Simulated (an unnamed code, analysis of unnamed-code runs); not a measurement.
# A defect in a sheet: V_Cl (site 1) in monolayer YCl3, part 3 of 3

We look for the structure, spin, formation energy and gap states of neutral V_Cl (site 1) in monolayer YCl3. Model: a cell of 32 host atoms with 1 Cl taken out.

unnamed code; plane-wave PAW DFT, PBE; supercells relaxed in a periodic cell with vacuum, the primitive cell and the final single points with the Coulomb interaction cut along the normal.

So far. Step 4 (Band edges against the vacuum level): The band edges were searched for over the zone, on the density of this mesh. The valence top lies 8.39 eV and the conduction bottom 3.27 eV below the vacuum level: a gap of 5.12 eV. Step 5 (Relaxing the neutral defect): With the common shift of the atoms taken out, the largest displacement is 0.35 Å, and the sheet with its defect is 0.36 Å thicker than the perfect one.

## (6) Energies and states on the vacuum scale

Level of this step: plane-wave PAW DFT, PBE, Coulomb cut-off along the normal; single point of a defect in a monolayer on the structure relaxed with PBE (unnamed code).

Single points with the cut-off give energies without the images along the normal, and levels against the vacuum; the images in the plane remain.

The cell differs from the one that the last finished run ended in (c 17.000 → 33.000 Å).

Contents of q0_M1.point.pbe/input.yaml:

```yaml
crystal:
  lattice:
    - [13.95851183, -0.01678431, 0.0]
    - [-6.95366942, 12.10317379, 0.0]
    - [0.0, 0.0, 33.0]
  atoms:
    - { symbol: "Y", position: [0.35434997, 0.01947669, 0.50051225] }
    - { symbol: "Y", position: [0.01949018, 0.35431635, 0.50046496] }
    - { symbol: Cl, position: [0.0022806, 0.00234841, 0.54570113] }
    - { symbol: Cl, position: [0.1904976, 0.37176042, 0.54287072] }
    - { symbol: Cl, position: [0.37213751, 0.190475, 0.54300156] }
    - { symbol: Cl, position: [0.37411968, 0.37390116, 0.44582203] }
    - { symbol: Cl, position: [-0.00628996, 0.1867135, 0.45435717] }
    - { symbol: Cl, position: [0.18679461, -0.00613234, 0.45441108] }
    - { symbol: "Y", position: [0.35362444, 0.51245873, 0.49488417] }
    - { symbol: "Y", position: [0.02088443, 0.85394505, 0.50109768] }
    - { symbol: Cl, position: [-0.00433562, 0.49782415, 0.54655835] }
    - { symbol: Cl, position: [0.18790119, 0.87753821, 0.54693059] }
    - { symbol: Cl, position: [0.38891988, 0.67257145, 0.54729065] }
    - { symbol: Cl, position: [0.37067848, 0.86568052, 0.45783315] }
    - { symbol: Cl, position: [-0.00410837, 0.68411088, 0.45657597] }
    - { symbol: Cl, position: [0.18241946, 0.49340954, 0.45251725] }
    - { symbol: "Y", position: [0.8538247, 0.02083504, 0.50108065] }
    - { symbol: "Y", position: [0.51264227, 0.35359021, 0.49496607] }
    - { symbol: Cl, position: [0.49773475, -0.00456028, 0.54659122] }
    - { symbol: Cl, position: [0.67282277, 0.38900697, 0.54734786] }
    - { symbol: Cl, position: [0.87744199, 0.18790639, 0.54687926] }
    - { symbol: Cl, position: [0.86580417, 0.37087322, 0.4578037] }
    - { symbol: Cl, position: [0.49331047, 0.18236759, 0.45253467] }
    - { symbol: Cl, position: [0.68396367, -0.00421904, 0.45655864] }
    - { symbol: "Y", position: [0.84806625, 0.52016957, 0.50221429] }
    - { symbol: "Y", position: [0.52003679, 0.84790178, 0.50219056] }
    - { symbol: Cl, position: [0.68967059, 0.87536252, 0.5474271] }
    - { symbol: Cl, position: [0.87551635, 0.68979139, 0.54746114] }
    - { symbol: Cl, position: [0.87473529, 0.87473339, 0.45584083] }
    - { symbol: Cl, position: [0.50554079, 0.68656514, 0.45450896] }
    - { symbol: Cl, position: [0.68663823, 0.50574405, 0.45460421] }
  periodic: [true, true, false]
basis:
  ecutwfc: 420
  xc_grid: 2
hamiltonian:
  xc: pbe
kpoints:
  mp_grid: { grid: [1, 1, 1] }
magnetization:
  spin_polarized: true
  initial_magnetization: 1
  spin_locking: { lock_magnetization: hard }
scf:
  occupations: { method: fixed }
  max_iter: 80
output:
  forces: true
  eigenvalues: true
  eigenstates: { localisation: true }
  populations: true
  band_densities: [{ bands: [v1, v1] }, { bands: [c1, c1] }]
  dos: { e_range: [-4, 4], de: 0.05, method: smearing }
  write_density: true
  write_potential: true
  volumetric_format: npy
checkpoint:
  write: "../q0_M1.point.pbe.run"
  compress: false
  write_wavefunctions: false
  write_every: 100000
```

Command:

```console
> dft run input.yaml --threads 4 --pin off --max-ram 15073MiB --backend cpu --events-out ev --progress --plain --runs-dir out
```

Numbers of over 12 decimals in the logs are rounded to 6 here.

What it wrote:

```text
[...]
Crystal: 31 atoms, lattice volume = 5571.244 Å³
Basis set: ecut = 420 eV, 109037 PW (Γ), exchange–correlation on 192×192×450 points (8 copies of the dense FFT grid, shifted against one another)
Bands: 156, of which v1, the nominal top of the filled ones, is band 125 counted from 1 (124 counted from 0)
Symmetry: 1 space group operations
[...]
k-points: 1
[...]
Starting moments: Σ|m| = 1 μB on 31 of 31 sites
[...]
SCF iter   1: F=—  HF=-55691.979522 eV  |F-HF|=—  |Δ(HF+E_count)|=         —  Δρ=6.73e-3 (↑6.32e-3 ↓6.73e-3)  dr2=1.63e1  dr2_m=6.27e-2  M=1.000 μB ∫|m|=1.027 μB  β_m=0.30  ethr=3.10e-3  ⟨swp⟩=7.0  Hψ=1362  notcnv=0  defer=52
[...]
SCF iter  12: F=-55687.701712 eV  HF=-55687.701712 eV  |F-HF|=1.96e-10  |Δ(HF+E_count)|=  9.90e-10  Δρ=4.85e-8 (↑4.09e-8 ↓4.85e-8)  dr2=4.38e-10  dr2_m=5.33e-11  M=1.000 μB ∫|m|=1.039 μB  ethr=1.35e-12  ⟨swp⟩=8.5  Hψ=1706  notcnv=0
SCF 1 converged in 12 iterations: F = -55687.701712 eV  dr2 = 4.38e-10
[...]
SCF converged after 12 iterations
[...]
Magnetization: 1.0000 μB (125.0000 up, 124.0000 down)
Absolute magnetization: 1.0397 μB (∫|ρ↑−ρ↓|, with the PAW one-centre terms)
[...]
Per-site moments (μB) at R_I (Å): [(0.00451453, 1.094141), (0.00452897, 1.094239), (8.163387073644407e-6, 1.096204), [... 28 left out ...]
Free energy (F): -55687.701712 eV
[...]
Internal energy: -55687.701712 eV  (E = F + TS)
E sigma→0 (E₀):  -55687.701712 eV
Fermi energy:    -4.539577 (↑ -4.539577, ↓ -8.356505) eV
[...]
--- Forces (eV/Å), atoms counted from 1 ---
  atom   1  Y     -0.00199834     0.00199518    -0.00241983
  atom   2  Y      0.00436004     0.00073268    -0.00233851
  [... 1 atom left out ...]
  atom   4  Cl    -0.00393434    -0.00062057     0.00082096
  atom   5  Cl    -0.00028435    -0.00220665     0.00069650
  atom   6  Cl    -0.00166735     0.00164665    -0.00116233
  [... 2 atoms left out ...]
  atom   9  Y      0.00043253     0.00107269     0.00098351
  [... 3 atoms left out ...]
  atom  13  Cl     0.00105327    -0.00086257     0.00093788
  [... 4 atoms left out ...]
  atom  18  Y      0.00014407     0.00130915     0.00021612
  [... 1 atom left out ...]
  atom  20  Cl     0.00018529     0.00025061     0.00082696
  [... 6 atoms left out ...]
  atom  27  Cl     0.00124909     0.00053248     0.00063123
  [... 2 atoms left out ...]
  atom  30  Cl     0.00032284     0.00193605    -0.00029219
  atom  31  Cl     0.00240418    -0.00004155    -0.00005717
  max |Σ_I F_I| component: 2.06e-6 eV/Å
--- Band table (eV) ---
[...]
° read free of the cell's end (the report's vacuum.weakly_bound_levels)
--- Löwdin populations: 31 sites ---
  site symbol       q [e]    m [muB]
     0      Y      9.9740     0.0123
     1      Y      9.9738     0.0123
  [... 1 atom left out ...]
     3     Cl      7.3113    -0.0009
     4     Cl      7.3112    -0.0010
     5     Cl      7.2880     0.0104
  [... 2 atoms left out ...]
     8      Y     10.0768     0.4118
  [... 3 atoms left out ...]
    12     Cl      7.3166    -0.0017
  [... 4 atoms left out ...]
    17      Y     10.0774     0.4128
  [... 1 atom left out ...]
    19     Cl      7.3166    -0.0017
  [... 6 atoms left out ...]
    26     Cl      7.3078     0.0001
  [... 2 atoms left out ...]
    29     Cl      7.3074    -0.0012
    30     Cl      7.3074    -0.0012
  spilling = 0.003703 (of n_electrons = 249.000000)
--- Band densities, each state counted as filled ---
  window                                       electrons  max residual (eV)  cut levels
  bands: [v1, v1]                    1.000000 + 1.000000             2.8e-4           0
  bands: [c1, c1]                    1.000000 + 1.000000             3.0e-4           0
```

Run time: 93 s. Hardware: 4 threads of Arm Neoverse V1, shared host; peak memory 5.8 GiB.

With the cut-off the largest force on the relaxed structure is 0.005 eV/Å, so the structure stays at rest.

From eigenstates.tsv, first k-point; energies on the run's zero. The participation number counts the atoms that a state is spread over, of 31; bands count from 0.

```csv
spin,band,energy (eV),occupation,participation,largest share on,share
down,118,-8.410,1.00,18.0,Cl24,0.10
down,119,-8.406,1.00,12.0,Cl12,0.15
down,120,-8.398,1.00,9.6,Cl3,0.20
down,121,-8.386,1.00,15.1,Cl19,0.11
down,122,-8.380,1.00,15.3,Cl6,0.15
down,123,-8.357,1.00,16.5,Cl5,0.10
down,124,-3.503,0.00,6.3,Y18,0.27
down,125,-3.223,0.00,15.3,Y25,0.12
down,126,-3.179,0.00,10.2,Y17,0.19
down,127,-3.138,0.00,11.9,Y10,0.17
down,128,-3.124,0.00,12.5,Y1,0.12
up,119,-8.407,1.00,11.9,Cl12,0.15
up,120,-8.399,1.00,9.5,Cl3,0.20
up,121,-8.387,1.00,15.1,Cl11,0.11
up,122,-8.381,1.00,15.5,Cl6,0.14
up,123,-8.358,1.00,16.4,Cl5,0.10
up,124,-4.540,1.00,3.4,Y18,0.38
up,125,-3.351,0.00,8.8,Y18,0.22
up,126,-3.182,0.00,10.4,Y17,0.19
up,127,-3.167,0.00,11.0,Y10,0.18
up,128,-3.158,0.00,12.2,Y1,0.14
up,129,-3.156,0.00,12.0,Y9,0.17
```

Under PBE at the zone centre alone, the highest filled state is spin up, spread over 3 of 31 atoms, and the lowest empty one, 1.04 eV above it, is spin down, spread over 6 of 31 atoms.

Löwdin populations of the atoms near the centre, and their excess over far atoms of the same element, which can also hold differences between inequivalent host sites (the log counts sites from 0):

```csv
atom,distance from the centre (Å),electrons,excess
Y18,2.70,10.077,0.101
Y9,2.70,10.077,0.101
Cl13,3.46,7.317,0.010
Cl20,3.46,7.317,0.010
Cl6,3.72,7.288,-0.019
Cl4,3.74,7.311,0.004
Cl5,3.74,7.311,0.004
Cl31,3.96,7.307,0.000
```

The largest moments in the atoms' spheres: Y18 0.12, Y9 0.12, Cl6 0.02, Cl16 0.01, Cl23 0.01, Y2 0.00 μB.

Spin density in the ca plane at fractional y = 0.498, through the centre, with atoms of Y and Cl within 0.45 Å of it.

Values in e/Å³, 13 rows by 16 columns, each cell a mean:
```
0.000 0.000 0.000 0.000 0.000 0.000 0.000 0.000 0.000 0.000 0.000 0.000 0.000 0.000 0.000 0.000
0.000 0.000 0.000 0.000 0.000 0.000 0.000 0.000 0.000 0.000 0.000 0.000 0.000 0.000 0.000 0.000
0.000 0.000 0.000 0.000 0.000 0.000 0.000 0.000 0.000 0.000 0.000 0.000 0.000 0.000 0.000 0.000
0.000 0.000 0.000 0.000 0.000 0.000 0.000 0.000 0.000 0.000 0.000 0.000 0.000 0.000 0.000 0.000
0.000 0.000 0.000 0.000 0.000 0.001 0.000 0.001 0.001 0.000 0.000 0.000 0.000 0.000 0.000 0.000
0.000 0.000 0.000 0.000 0.000 0.001 0.012 0.017 0.006 0.001 0.000 0.000 0.000 0.000 0.000 0.000
0.000 0.000 0.000 0.000 0.000 0.003 0.039 0.052 0.015 0.002 0.000 0.000 0.000 0.000 0.000 0.000
0.000 0.000 0.000 0.000 0.000 0.003 0.035 0.057 0.013 0.002 0.000 0.000 0.000 0.000 0.000 0.000
0.000 0.000 0.000 0.000 0.000 0.005 0.016 0.009 0.001 0.000 0.000 0.000 0.000 0.000 0.000 0.000
0.000 0.000 0.000 0.000 0.000 0.002 0.011 0.001 0.000 0.000 0.000 0.000 0.000 0.000 0.000 0.000
0.000 0.000 0.000 0.000 0.001 0.003 0.000 0.000 0.000 0.000 0.000 0.000 0.000 0.000 0.000 0.000
0.000 0.000 0.000 0.000 0.001 0.000 0.000 0.000 0.000 0.000 0.000 0.000 0.000 0.000 0.000 0.000
0.000 0.000 0.000 0.000 0.000 0.000 0.000 0.000 0.000 0.000 0.000 0.000 0.000 0.000 0.000 0.000
```
Columns run along c (16.0 Å, from fractional 0.30 to 0.79 of the cell), rows up along a (14.0 Å). Atoms in or near the plane, at fractional coordinates: Y at (0.49, 0.35), Cl at (0.55, 0.00), Cl at (0.45, 0.18), Y at (0.50, 0.85), Cl at (0.45, 0.69).

Valence density in the ca plane at fractional y = 0.498, through the centre, with atoms of Y and Cl within 0.45 Å of it. It is the smooth field of the valence electrons, not physical close to the nuclei.

Values in e/Å³, 13 rows by 16 columns, each cell a mean:
```
0.0 0.0 0.0 0.0 0.0 0.1 0.1 0.7 1.1 0.2 0.0 0.0 0.0 0.0 0.0 0.0
0.0 0.0 0.0 0.0 0.0 0.1 1.6 1.1 0.1 0.0 0.0 0.0 0.0 0.0 0.0 0.0
0.0 0.0 0.0 0.0 0.0 0.2 1.7 1.2 0.1 0.0 0.0 0.0 0.0 0.0 0.0 0.0
0.0 0.0 0.0 0.0 0.6 1.1 0.3 0.1 0.1 0.0 0.0 0.0 0.0 0.0 0.0 0.0
0.0 0.0 0.0 0.0 0.7 1.1 0.3 0.0 0.0 0.0 0.0 0.0 0.0 0.0 0.0 0.0
0.0 0.0 0.0 0.0 0.0 0.1 0.0 0.0 0.0 0.0 0.0 0.0 0.0 0.0 0.0 0.0
0.0 0.0 0.0 0.0 0.0 0.0 0.1 0.1 0.0 0.0 0.0 0.0 0.0 0.0 0.0 0.0
0.0 0.0 0.0 0.0 0.1 0.2 0.9 0.3 0.0 0.0 0.0 0.0 0.0 0.0 0.0 0.0
0.0 0.0 0.0 0.0 0.0 0.4 3.1 1.1 0.0 0.0 0.0 0.0 0.0 0.0 0.0 0.0
0.0 0.0 0.0 0.0 0.3 0.6 0.5 0.2 0.1 0.0 0.0 0.0 0.0 0.0 0.0 0.0
0.0 0.0 0.0 0.0 1.0 1.3 0.3 0.0 0.0 0.0 0.0 0.0 0.0 0.0 0.0 0.0
0.0 0.0 0.0 0.0 0.3 0.5 0.1 0.1 0.1 0.0 0.0 0.0 0.0 0.0 0.0 0.0
0.0 0.0 0.0 0.0 0.0 0.0 0.0 0.7 1.1 0.3 0.0 0.0 0.0 0.0 0.0 0.0
```
Columns run along c (16.0 Å, from fractional 0.30 to 0.79 of the cell), rows up along a (14.0 Å). Atoms in or near the plane, at fractional coordinates: Y at (0.49, 0.35), Cl at (0.55, 0.00), Cl at (0.45, 0.18), Y at (0.50, 0.85), Cl at (0.45, 0.69).

Electrostatic potential energy in the ca plane at fractional y = 0.498, through the centre, with atoms of Y and Cl within 0.45 Å of it. With pseudopotentials it is smooth inside the atoms' cores, unlike the true potential.

Values in eV, 13 rows by 16 columns, each cell a mean:
```
  0   0   0   0  -1  -2  -6 -15 -29  -4   0   0   0   0   0   0
  0   0   0   0  -1  -7 -33 -27  -5  -1   0   0   0   0   0   0
  0   0   0   0  -1  -8 -34 -28  -5  -1   0   0   0   0   0   0
  0   0   0   0 -13 -29  -8  -5  -2   0   0   0   0   0   0   0
  0   0   0   0 -14 -31  -6  -2  -1   0   0   0   0   0   0   0
  0   0   0   0  -1  -3  -4  -3  -1   0   0   0   0   0   0   0
  0   0   0   0  -1  -2  -3  -2  -1   0   0   0   0   0   0   0
  0   0   0   0  -1  -8 -23 -12  -2  -1   0   0   0   0   0   0
  0   0   0   0  -2 -17 -43 -27  -4  -1   0   0   0   0   0   0
  0   0   0   0  -5 -14 -16  -9  -2   0   0   0   0   0   0   0
  0   0   0   0 -23 -40  -6  -2  -1   0   0   0   0   0   0   0
  0   0   0   0  -5 -11  -4  -3  -2   0   0   0   0   0   0   0
  0   0   0   0   0  -2  -3 -14 -32  -4   0   0   0   0   0   0
```
Columns run along c (16.0 Å, from fractional 0.30 to 0.79 of the cell; values clipped at the 3rd and 97th percentile), rows up along a (14.0 Å). Atoms in or near the plane, at fractional coordinates: Y at (0.49, 0.35), Cl at (0.55, 0.00), Cl at (0.45, 0.18), Y at (0.50, 0.85), Cl at (0.45, 0.69).

Formation energy from total energies, with Cl (Cl2 molecule) as references:

```csv
total moment (μB),formation energy (eV)
1,4.19
```

At the limits that the elements set: 4.19 eV (Cl-rich) and 1.05 eV (Y-rich); other compounds of these elements are not counted.

Levels in the gap that spread over about a quarter of the atoms at most (wider ones, and those within about 0.1 eV of an edge, are left out):

```csv
spin,occupation,above the perfect sheet's valence top (eV),atoms it spreads over
down,0.00,4.88,6.3
up,1.00,3.85,3.4
```

## (7) Outcome

```
valence top of the perfect sheet below vacuum                               : 8.39 eV
gap of the perfect sheet (PBE)                                              : 5.12 eV
largest displacement, common shift taken out                                : 0.35 Å
atoms nearest to the centre                                                 : Y 2.70, Y 2.70, Cl 3.46, Cl 3.46, Cl 3.72, Cl 3.74, Cl 3.74 Å
formation energy, elements as references (PBE)                              : 4.19 eV
moment of the lowest state among those obtained                             : 1 μB
levels over 0.1 eV inside the gap, on about a quarter of the atoms or fewer : 2
```

**Reading.** Under PBE the neutral defect costs 4.19 eV against the perfect sheet and the elements' reference phases, with the moment held at 1 μB, the only one obtained. 2 localised Kohn–Sham levels lie inside the gap, counting those on about a quarter of the atoms or fewer and clear of the band edges; the highest filled one is 3.85 eV above the valence top; the lowest empty one is 0.23 eV below the conduction bottom. What this leaves open: the images lie 14.0 Å apart in the plane; semilocal functionals make the gap too small and spread bound carriers; Kohn–Sham levels are not transition levels, and excitons, strong in sheets, are left out; the binding of the gas molecule that sets a chemical potential is uncorrected; a free-standing sheet, no substrate.

[Logs are printed without paths, hosts, clocks, repeated set-up lines and the standing remarks that a program may print on its own settings, such as how far it seeks lower states.]

[Hosts, paths, dates, database ids (printed as entryN), source tags and the programs' standing remarks are cut or masked in the printed files.]

[Maps of the electrostatic potential energy from the unnamed code leave out the sawtooth potential of an applied field or a dipole correction, so their vacuum need not be flat.]
